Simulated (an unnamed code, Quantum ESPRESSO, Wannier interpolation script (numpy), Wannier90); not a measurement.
# SnSb: spin Hall conductivity from Wannier functions, part 2 of 2

How well does SnSb turn a charge current into a spin current?

Quantum ESPRESSO and Wannier90; PBE, plane waves, spinors with spin–orbit coupling; Wannier interpolation.

So far. Step 2 (SCF on spinors): The run, held to time reversal, converged; its Fermi energy lies at 10.43 eV on this program's zero.

### 7. Check of the interpolation

Level of this step: PBE plane-wave DFT on spinors with spin-orbit coupling, PseudoDojo norm-conserving fully relativistic potentials; Wannier interpolation (Wannier90).

Before any sum the model is held against the path.

File w.win:

```
(the same file with)
geninterp = true
```

Command:

```sh
$ OMP_NUM_THREADS=1 postw90.x w > geninterp.out
```

The program printed:

```text
[excerpt: banners, tables of k-points and intermediate centres left out]
                                    SYSTEM
                                    ------
                              Lattice Vectors (Ang)
                    a_1     1.726519  -2.694740   0.000000
                    a_2     1.726519   2.694740   0.000000
                    a_3    -0.039929   0.000000   6.244022
                   Unit Cell Volume:      58.10087  (Ang^3)
                        Reciprocal-Space Vectors (Ang^-1)
                    b_1     1.819611  -1.165824   0.011636
                    b_2     1.819611   1.165824   0.011636
                    b_3    -0.000000   0.000000   1.006272
 *----------------------------------------------------------------------------*
 |   Site       Fractional Coordinate          Cartesian Coordinate (Ang)     |
 +----------------------------------------------------------------------------+
 | sn   1   0.00000   0.00000   0.00000   |    0.00000   0.00000   0.00000    |
 | sb   1   0.00000   0.00000   0.50000   |   -0.01996   0.00000   3.12201    |
 *----------------------------------------------------------------------------*
 *-------------------------------- POSTW90 -----------------------------------*
 |  Number of Wannier Functions               :                16             |
 |  Number of electrons per state             :                 1             |
 |  Scissor shift applied to conduction bands :             0.000             |
 |  Number of valence bands                   :       not defined             |
 |  Fermi energy (eV)                         :             0.000             |
 |  Output verbosity (1=low, 5=high)          :                 1             |
 |  Timing Level (1=low, 5=high)              :                 1             |
[... cut ...]
 *------------------------Generic Band Interpolation--------------------------*
 |  Compute Properties at given k-points      :                 T             |
 |  Calculate band gradients                  :                 F             |
 |  Write data into a single file             :                 T             |
 *----------------------------------------------------------------------------*
 *---------------------------------- K-MESH ----------------------------------*
 +----------------------------------------------------------------------------+
 |                    Distance to Nearest-Neighbour Shells                    |
 |                    ------------------------------------                    |
 |          Shell             Distance (Ang^-1)          Multiplicity         |
 |          -----             -----------------          ------------         |
 +----------------------------------------------------------------------------+
 | The b-vectors are chosen automatically                                     |
 | The following shells are used:                       1,  2,  3,  4         |
 +----------------------------------------------------------------------------+
 |                        Shell   # Nearest-Neighbours                        |
 |                        -----   --------------------                        |
 |                          1               2                                 |
 |                          2               4                                 |
 |                          3               2                                 |
 |                          4               4                                 |
 +----------------------------------------------------------------------------+
 | Completeness relation is fully satisfied [Eq. (B1), PRB 56, 12847 (1997)]  |
 +----------------------------------------------------------------------------+
 |                  b_k Vectors (Ang^-1) and Weights (Ang^2)                  |
 |                  ----------------------------------------                  |
 |            No.         b_k(x)      b_k(y)      b_k(z)        w_b           |
 |            ---        --------------------------------     --------        |
 +----------------------------------------------------------------------------+
 |                           b_k Directions (Ang^-1)                          |
 |                           -----------------------                          |
 |            No.           x           y           z                         |
 |            ---        --------------------------------                     |
 +----------------------------------------------------------------------------+
 Reading restart information from file w.chk :
 written on   at 22:27:30 ... done
 *---------------------------------------------------------------------------*
 |                      Generic Band Interpolation routines                  |
 *---------------------------------------------------------------------------*
 |                                All done.                                  |
 *---------------------------------------------------------------------------*
 *===========================================================================*
 *===========================================================================*
 All done: postw90 exiting
```

Hardware: 1 MPI rank of Arm Neoverse V1, shared host.

Wannier model against the run's bands. The electronic bands at the labelled points (eV, zero at the Fermi level; # counts the bands kept):

```tsv
point	#3	#4	#5	#6	#7	#8	#9	#10
Γ	-5.09	-5.09	3.78	3.78	4.60	4.60	5.65	5.65
halfway	-3.91	-3.91	0.06	0.06	2.06	2.06	3.44	3.44
Y	-4.02	-4.02	-2.16	-2.16	-1.64	-1.64	0.95	0.95
halfway	-4.35	-4.35	-2.44	-2.44	-0.30	-0.30	1.09	1.09
M	-4.17	-4.17	-2.83	-2.83	1.17	1.17	2.04	2.04
halfway	-0.74	-0.74	-0.14	-0.14	0.63	0.63	2.37	2.37
A	-1.78	-1.78	-1.14	-1.14	4.64	4.64	5.90	5.90
halfway	-3.86	-3.86	1.83	1.83	4.54	4.54	5.76	5.76
Γ	-5.09	-5.09	3.78	3.78	4.60	4.60	5.65	5.65
halfway	-2.88	-2.88	-0.87	-0.87	1.53	1.53	2.99	2.99
L2	-4.39	-4.39	-3.12	-3.12	1.03	1.03	1.90	1.90
```

The same for DFT:

```tsv
point	#3	#4	#5	#6	#7	#8	#9	#10
Γ	-5.09	-5.09	3.78	3.78	4.60	4.60	5.65	5.65
Y	-3.94	-3.94	-2.48	-2.48	-1.68	-1.68	0.79	0.79
M	-4.51	-4.51	-3.23	-3.23	1.01	1.01	2.03	2.03
A	-1.69	-1.69	-1.01	-1.01	4.64	4.64	5.91	5.91
Γ	-5.09	-5.09	3.78	3.78	4.60	4.60	5.65	5.65
L2	-4.72	-4.72	-3.52	-3.52	1.16	1.16	2.07	2.07
```

Numbers from this step:

| Quantity | Value |
| --- | --- |
| miss along the path near the Fermi energy, r.m.s. | 0.1231 eV |
| miss along the path near the Fermi energy, largest | 0.2525 eV |

### 8. Berry-phase sums

The spin Berry curvature peaks sharply where spin–orbit coupling splits states near the Fermi energy, so the sum is repeated on finer meshes, and a temperature smooths the occupation step.

A script takes Wannier90's subspace and gauge as they are, with no iterations of its own, and reads the exact spin matrices. Pairs of states closer than 0.02 eV are damped in the spin and orbital sums (the key broadening serves the optics alone). Meshes are rounded to multiples of the Wannier mesh, and the results are averaged over the point group, which imposes its zeros and equalities. 

File berry.in:

```
seed = w
model = wannier90
reduce_mesh = true
fermi_energy = 10.42716
temperature = 300
threads = 2
electrons = 9
meshes = 30 30 18  65 65 39  100 100 60
outer_window = -1.63 20.13
frozen_window = -1.63 12.93
broadening = 0.1
```

Command:

```sh
$ python berry.py berry.in
```

The program printed:

```text
Wannier interpolation of Berry-phase quantities

 bands 26, functions 16, k-points 75 (5 5 3), neighbours 12
 states in the outer window: 16 to 24; frozen: 6 to 14
 subspace: Omega_I = 25.2868 A^2 [...]; least singular value of the projections 6.01e-01; [...]; share on the trial orbitals 0.9777
 total spread 37.5366 A^2
   n      centre (A)                     spread (A^2)
   1    0.0000    0.0000    0.0000     1.7802
   2    0.0000    0.0000    0.0000     1.7802
   3    0.0000    0.0000    0.0000     2.8115
   4    0.0000    0.0000    0.0000     2.8115
   5    0.0000    0.0000    0.0000     2.7335
   6    0.0000    0.0000    0.0000     2.7335
[...]
sums are averaged over 8 operations of the point group (4 with time reversal)
 Fermi level of the model for 9 electrons at 300 K: 10.4327 eV (+6 meV from the typed one)
 model ready after 6 s

 anomalous Hall conductivity at the Fermi level (S/cm)
   mesh            T = 0: yz          zx          xy    |  T: yz          zx          xy       seconds   points summed
   30   30   18          0.0         0.0         0.0  |         0.0         0.0         0.0       3.5     16200
   65   65   39          0.0         0.0         0.0  |         0.0         0.0         0.0       9.7     44625
  100  100   60          0.0         0.0         0.0  |         0.0         0.0         0.0      34.0    158400
 mesh 30 30 18: spin Hall z:xy x:yz y:zx      13.1     104.3     136.7; orbital    1895.2   -1626.0    -846.9; Nernst   0.000   0.000   0.000
 mesh 65 65 39: spin Hall z:xy x:yz y:zx      28.6     110.1     144.8; orbital    1920.5   -1630.3    -772.3; Nernst   0.000   0.000   0.000
 mesh 100 100 60: spin Hall z:xy x:yz y:zx      18.7     117.0     142.0; orbital    1931.4   -1638.8    -813.4; Nernst   0.000   0.000   0.000
 largest part removed by the averaging on the shifted mesh 30 30 18 (noise of model and mesh): ahc 0, shc 12, ohc 88

 at the Fermi level, T = 300 K: states below 9.000, density of states 1.028 /eV a cell
[...]
plasma energies xx yy zz (eV):   10.561   10.932    9.060
[...]
spin Hall conductivity ((hbar/e) S/cm); rows current, columns field
   x         0.0       -4.1        0.0
             3.4        0.0      117.0
             0.0     -123.5        0.0
   y         0.3        0.0      -91.6
             0.0       -0.9        0.0
           142.0        0.0        0.5
   z         0.0       18.7        0.0
            -9.6        0.0       -6.0
             0.0        4.4        0.0
 orbital (atom-centred) Hall conductivity ((hbar/e) S/cm); rows current, columns field
   x         0.0      -26.3        0.0
            16.9        0.0    -1638.8
             0.0     1047.1        0.0
   y       -29.8        0.0     1055.4
             0.0       -7.6        0.0
          -813.4        0.0       23.7
   z         0.0     1931.4        0.0
         -2151.9        0.0       -7.6
             0.0       51.3        0.0
[...]
done after 53 s
```

Run time: 53 s. Hardware: 2 threads; peak memory 0.13 GiB; 1.8 min of CPU time.

The model misses the run's bands near the Fermi energy by more than 50 meV r.m.s. or 400 meV, so its sums are not taken as properties.

Read from the output:

| Quantity | Value |
| --- | --- |
| least singular value of the projections | 0.6009 |
| miss along the path near the Fermi energy, r.m.s. | 0.1231 eV |
| miss along the path near the Fermi energy, largest | 0.2525 eV |

### 9. Spin Hall conductivity by postw90

postw90 gives one component by its own formula, as a check of size and sign.

File w.win:

```
(the same file with)
berry = true
berry_task = shc
shc_method = qiao
berry_kmesh = 35 35 21
shc_alpha = 2
shc_beta = 3
shc_gamma = 1
kubo_adpt_smr = false
kubo_smr_fixed_en_width = 0.05
fermi_energy_min = 9.4272
fermi_energy_max = 11.4272
fermi_energy_step = 0.1
```

Command:

```sh
$ OMP_NUM_THREADS=1 mpirun -n 2 postw90.x w > shc.out
```

The program printed:

```text
[excerpt: banners, tables of k-points and intermediate centres left out]
                                    SYSTEM
                                    ------
                              Lattice Vectors (Ang)
                    a_1     1.726519  -2.694740   0.000000
                    a_2     1.726519   2.694740   0.000000
                    a_3    -0.039929   0.000000   6.244022
                   Unit Cell Volume:      58.10087  (Ang^3)
                        Reciprocal-Space Vectors (Ang^-1)
                    b_1     1.819611  -1.165824   0.011636
                    b_2     1.819611   1.165824   0.011636
                    b_3    -0.000000   0.000000   1.006272
 *----------------------------------------------------------------------------*
 |   Site       Fractional Coordinate          Cartesian Coordinate (Ang)     |
 +----------------------------------------------------------------------------+
 | sn   1   0.00000   0.00000   0.00000   |    0.00000   0.00000   0.00000    |
 | sb   1   0.00000   0.00000   0.50000   |   -0.01996   0.00000   3.12201    |
 *----------------------------------------------------------------------------*
 *-------------------------------- POSTW90 -----------------------------------*
 |  Number of Wannier Functions               :                16             |
 |  Number of electrons per state             :                 1             |
 |  Scissor shift applied to conduction bands :             0.000             |
 |  Number of valence bands                   :       not defined             |
 |  Fermi energy     :      21 steps from    9.427 to   11.427 eV             |
 |  Output verbosity (1=low, 5=high)          :                 1             |
 |  Timing Level (1=low, 5=high)              :                 1             |
[... cut ...]
 +----------------------------------------------------------------------------+
 | Completeness relation is fully satisfied [Eq. (B1), PRB 56, 12847 (1997)]  |
 +----------------------------------------------------------------------------+
 |                  b_k Vectors (Ang^-1) and Weights (Ang^2)                  |
 |                  ----------------------------------------                  |
 |            No.         b_k(x)      b_k(y)      b_k(z)        w_b           |
 |            ---        --------------------------------     --------        |
 +----------------------------------------------------------------------------+
 |                           b_k Directions (Ang^-1)                          |
 |                           -----------------------                          |
 |            No.           x           y           z                         |
 |            ---        --------------------------------                     |
 +----------------------------------------------------------------------------+
 Reading restart information from file w.chk :
 written on   at 22:27:30 ... done
 Reading overlaps from w.mmn in get_AA_R
 Reading spin matrices from w.spn in get_SS_R : Created
 Reading spin matrices from w.spn in get_SHC_R : Created
 Reading overlaps from w.mmn in get_SHC_R
 Properties calculated in module  b e r r y
   * Spin Hall Conductivity
     Qiao's SHC (Phys.Rev.B 98.214402)
     Fermi energy scan
 Calculation started
   k-points       wall      diff
 Interpolation grid: 35 35 21
 Using fixed smearing
       fixed smearing width    0.050 eV
 Output data files related to Spin Hall conductivity:
   * w-shc-fermiscan.dat
 All done: postw90 exiting
```

T = 0 K, mesh [35, 35, 21]. Spin Hall conductivity, x:yz against shift of the Fermi energy, zero at the Fermi energy typed for the model:

```tsv
shift of the Fermi energy (eV)	spin Hall conductivity, x:yz ((hbar/e) S/cm)
-1.000	316
-0.900	274
-0.800	222
-0.700	142
-0.600	138
-0.500	148
-0.400	212
-0.300	174
-0.200	135
-0.100	160
0.000	138
0.100	124
0.200	97.4
0.300	116
0.400	136
0.500	177
0.600	194
0.700	167
0.800	184
0.900	328
1.000	249
```

The scan is centred on the Fermi energy typed for the model. At zero temperature and on this coarse mesh it is a rough check.

### 10. Results

* Hall conductivities: none obtained

**Reading.** No Hall value is taken from this chain: the model missed its limits, as told above.

[Logs and program files are shortened in this print: banners, set-up blocks, solver, clock and traceback lines can be left out without a mark of their own.]

[Logs are printed without paths, hosts, clocks, repeated set-up lines and the standing remarks that a program may print on its own settings, such as how far it seeks lower states.]

[Hosts, paths, dates, database ids (printed as entryN), source tags and the programs' standing remarks are cut or masked in the printed files.]

[Where a cell is said to come from a database of computed structures, the database is the Materials Project.]

[Lattice constants of own cells that a recipe calls measured were typed without a cited source.]

[This study's Quantum ESPRESSO runs used version 7.5.]
